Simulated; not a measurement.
# H_i (antibonding, by P) (0) in a 54-atom cell of GaP (F-43m), part 2 of 2

Aim: the structure, spin and electronic states of H_i (antibonding, by P) in GaP (F-43m) with charge 0. The model is a cell of 54 host atoms with 1 H put in.

Plane-wave PAW DFT, r2SCAN and HSE06; relaxation and single points of a defect supercell.

So far. Step 3 (Single point): Under r2SCAN at the first k-point of a 2×2×2 shifted mesh, the highest filled state is spin up, spread over 11 of 55 atoms, and the lowest empty one, 0.68 eV above it, is spin down, spread over 13 of 55 atoms.

### 3. Single point (continued)

Level of this step: plane-wave PAW DFT, r2SCAN; single point of a supercell; PAW set soft_1.

Contact couplings A = (2/3) μ0 ge μB gN μN ρs / (2S h), for each element's most abundant magnetic isotope:

```
atom  isotope  distance from the centre (Å)  contact spin density (e/Å³)  A (MHz)
Ga51     69Ga                          3.76                         8.89   1417.2
 H55       1H                          0.35                        0.675    446.9
Ga33     69Ga                          2.41                         1.86    296.6
Ga45     69Ga                          2.41                         1.86    296.5
Ga49     69Ga                          2.41                         1.86    296.3
 P26      31P                          1.15                        0.457    122.6
 P44      31P                          5.08                        0.309     83.0
 P32      31P                          5.08                        0.309     83.0
 P28      31P                          5.08                        0.309     82.9
Ga15     69Ga                          5.12                        0.480     76.5
```

### 4. Single point, HSE06

Exact exchange opens the gap and lessens the self-interaction that spreads bound carriers; this run is a single point, since a relaxation would cost many times more. This run also reports how far each state near the gap is spread, and the spin density at the nuclei.

q0_M1.hybm/input.yaml reads:

```yaml
crystal:
  checkpoint: "../q0_M1.relax.run"
  host: checkpoint
basis:
  ecutwfc: 420
  xc_grid: 2
hamiltonian:
  xc: hse06
  pseudopotentials: { kind: paw, paw: { folder: soft_1 } }
kpoints:
  mp_grid: { grid: [2, 2, 2], shift: [0.5, 0.5, 0.5] }
magnetization:
  spin_polarized: true
  initial_magnetization: 1
  spin_locking: { lock_magnetization: hard }
scf:
  occupations: { method: fixed }
  max_iter: 100
output:
  forces: true
  charged_corrections:
    epsilon: 10.68
    static_epsilon: 12.72
    defect_position: [0.532852, 0.532852, 0.199519]
  eigenvalues: true
  eigenstates: { localisation: true }
  efg: {}
checkpoint:
  write: "../q0_M1.hybm.run"
  compress: false
  write_wavefunctions: false
  write_every: 100000
```

The run is started by

```
dft run input.yaml --threads 32 --pin off --max-ram 84787MiB --backend cuda --events-out ev --progress --plain --runs-dir out --max-vram 78GiB
```

Numbers of over 12 decimals in the logs are rounded to 6 here.

Output:

```text
[...]
davidson cushion auto → on  (no smearing: the cushion is to keep the highest requested band from converging to the state above it; pin scf.eigensolver.cushion to override)
[...]
Crystal: 55 atoms, lattice volume = 1093.658 Å³
Basis set: ecut = 420 eV, 21331 PW (Γ), exchange–correlation on 160×160×160 points (8 copies of the dense FFT grid, shifted against one another)
Bands: 299, of which v1, the nominal top of the filled ones, is band 244 counted from 1 (243 counted from 0)
Symmetry: 1 space group operations
[...]
k-points: 4 of 8 (time reversal used)
[...]
Starting moments: Σ|m| = 1 μB on 55 of 55 sites
[...]
SCF iter   2: F=—  HF=-122582.256367 eV  |Δ(HF+E_count)|=    5.29e0  Δρ=1.56e-2 (↑1.50e-2 ↓1.56e-2)  dr2=7.03e0  dr2_m=3.20e-2  M=1.000 μB ∫|m|=1.023 μB  Hψ=5331
[...]
hybrid SCF converged: 2 outer / 15 inner (+12 warm-up), last move |dexx| = 2.99e-5 eV, tail = 6.55e-7 eV
Magnetization: 1.0000 μB (244.0000 up, 243.0000 down)
Absolute magnetization: 1.1356 μB (∫|ρ↑−ρ↓|, with the PAW one-centre terms)
[...]
Per-site moments (μB) at R_I (Å): [(0.000105315, 0.973211), (0.00109712, 0.972525), (0.00160798, 0.970882), [... 6 left out ...]
Free energy (F): -122610.398842 eV
Frozen-core exchange: fock
[...]
Internal energy: -122610.398842 eV  (E = F + TS)
E sigma→0 (E₀):  -122610.398842 eV
Fermi energy:    7.594635 (↑ 7.594635, ↓ 6.512929) eV
[...]
--- Forces (eV/Å), atoms counted from 1 ---
  atom   1  Ga    -0.00018470     0.00168499     0.00031462
  atom   2  P     -0.00044126    -0.00049183     0.00013545
  [... 4 atoms left out ...]
  [... 49 more lines of this table ...]
  max |Σ_I F_I| component: 1.40e-5 eV/Å
[...]
--- Band table (eV; the first three rows and the last of 8) ---
[...]
```

Wall time 60 s (1 × NVIDIA GB200 with 32 threads of Arm Neoverse V2, shared host); peak memory 5.1 GiB; 6.6 min of CPU time.

Under HSE06 at a 2×2×2 shifted mesh the largest force component on this structure is 0.05 eV/Å.

Under HSE06 at the first k-point of a 2×2×2 shifted mesh, the highest filled state is spin up, spread over 10 of 55 atoms, and the lowest empty one, 0.98 eV above it, is spin down, spread over 13 of 55 atoms.

The largest moments in the atoms' spheres: H55 0.13, Ga51 0.11, P44 0.02, P32 0.02, P28 0.02, Ga33 0.02 μB.

Isotropic hyperfine couplings from the contact spin densities (Fermi contact term with core polarisation, no dipolar part), the largest:

```
atom  isotope  distance from the centre (Å)  contact spin density (e/Å³)  A (MHz)
Ga51     69Ga                          3.76                         8.96   1428.0
 H55       1H                          0.35                        0.641    424.8
Ga33     69Ga                          2.41                         1.81    288.5
Ga45     69Ga                          2.41                         1.81    288.3
Ga49     69Ga                          2.41                         1.81    288.2
```

From the caveats of place-levels on the HSE06 run of this state at a 2×2×2 shifted mesh, each cut to its opening words:

- charge 0 (1 μB): flagged: stability check not made

### 5. Outcome

| Property | Result |
| --- | --- |
| charge | 0 |
| total moment | 1.00 μB, locked in the input |
| energy gained in the first finished relaxation of this state as set up | 1.10 eV, from the start as set up |
| largest displacement from the places given at the start (r2SCAN) | 0.35 Å |
| neighbours of H55 (r2SCAN) | P 1.50, Ga 2.53, Ga 2.53, Ga 2.53, P 2.63, P 2.63, P 2.63 Å |
| highest filled state at the first k-point (r2SCAN, 2×2×2 shifted mesh) | spin up, spread over 11 of 55 atoms |
| lowest empty state at the first k-point (r2SCAN, 2×2×2 shifted mesh) | 0.68 eV above it, spin down, spread over 13 of 55 atoms |
| largest moment in an atom's sphere (r2SCAN, 2×2×2 shifted mesh) | 0.13 μB on H55, 0.3 Å from the centre |
| largest contact hyperfine coupling (r2SCAN, 2×2×2 shifted mesh) | 1417 MHz (69Ga, Ga51) |
| highest filled state at the first k-point (HSE06, 2×2×2 shifted mesh) | spin up, spread over 10 of 55 atoms |
| lowest empty state at the first k-point (HSE06, 2×2×2 shifted mesh) | 0.98 eV above it, spin down, spread over 13 of 55 atoms |
| largest moment in an atom's sphere (HSE06, 2×2×2 shifted mesh) | 0.13 μB on H55, 0.3 Å from the centre |
| largest contact hyperfine coupling (HSE06, 2×2×2 shifted mesh) | 1428 MHz (69Ga, Ga51) |

What this shows: At charge 0 the cell relaxes by 1.10 eV from its start (a figure that depends in part on that start) in its first finished relaxation; after the last one (r2SCAN) atoms stand up to 0.35 Å from the places given at the start; at the first k-point (r2SCAN, 2×2×2 shifted mesh) the highest filled state is spread over 11 of 55 atoms and the lowest empty one lies 0.68 eV above it. place-levels (HSE06) holds charge 0 at 1 μB, and puts (+1/0) at 1.61 eV and (0/−1) at 1.68 eV above the valence top, with a gap of 2.29 eV. The energy fell by 1.102 eV from the randomly displaced start; against the sites as typed, H55 ends farthest off, by 0.35 Å, once the mean shift is taken out. Keep in mind (r2SCAN results): r2SCAN makes the gap too small and tends to spread out bound carriers.

[Logs are printed without paths, hosts, clocks, repeated set-up lines and the standing remarks that a program may print on its own settings, such as how far it seeks lower states.]

[Hosts, paths, dates, database ids (printed as entryN), source tags and the programs' standing remarks are cut or masked in the printed files.]

[A defect's name tells the site on which it was built; relaxed atoms can leave that site.]

[For some hosts the program warned that the k-mesh of the response run may be too coarse for force constants and the static dielectric constant; such warnings are not shown here.]
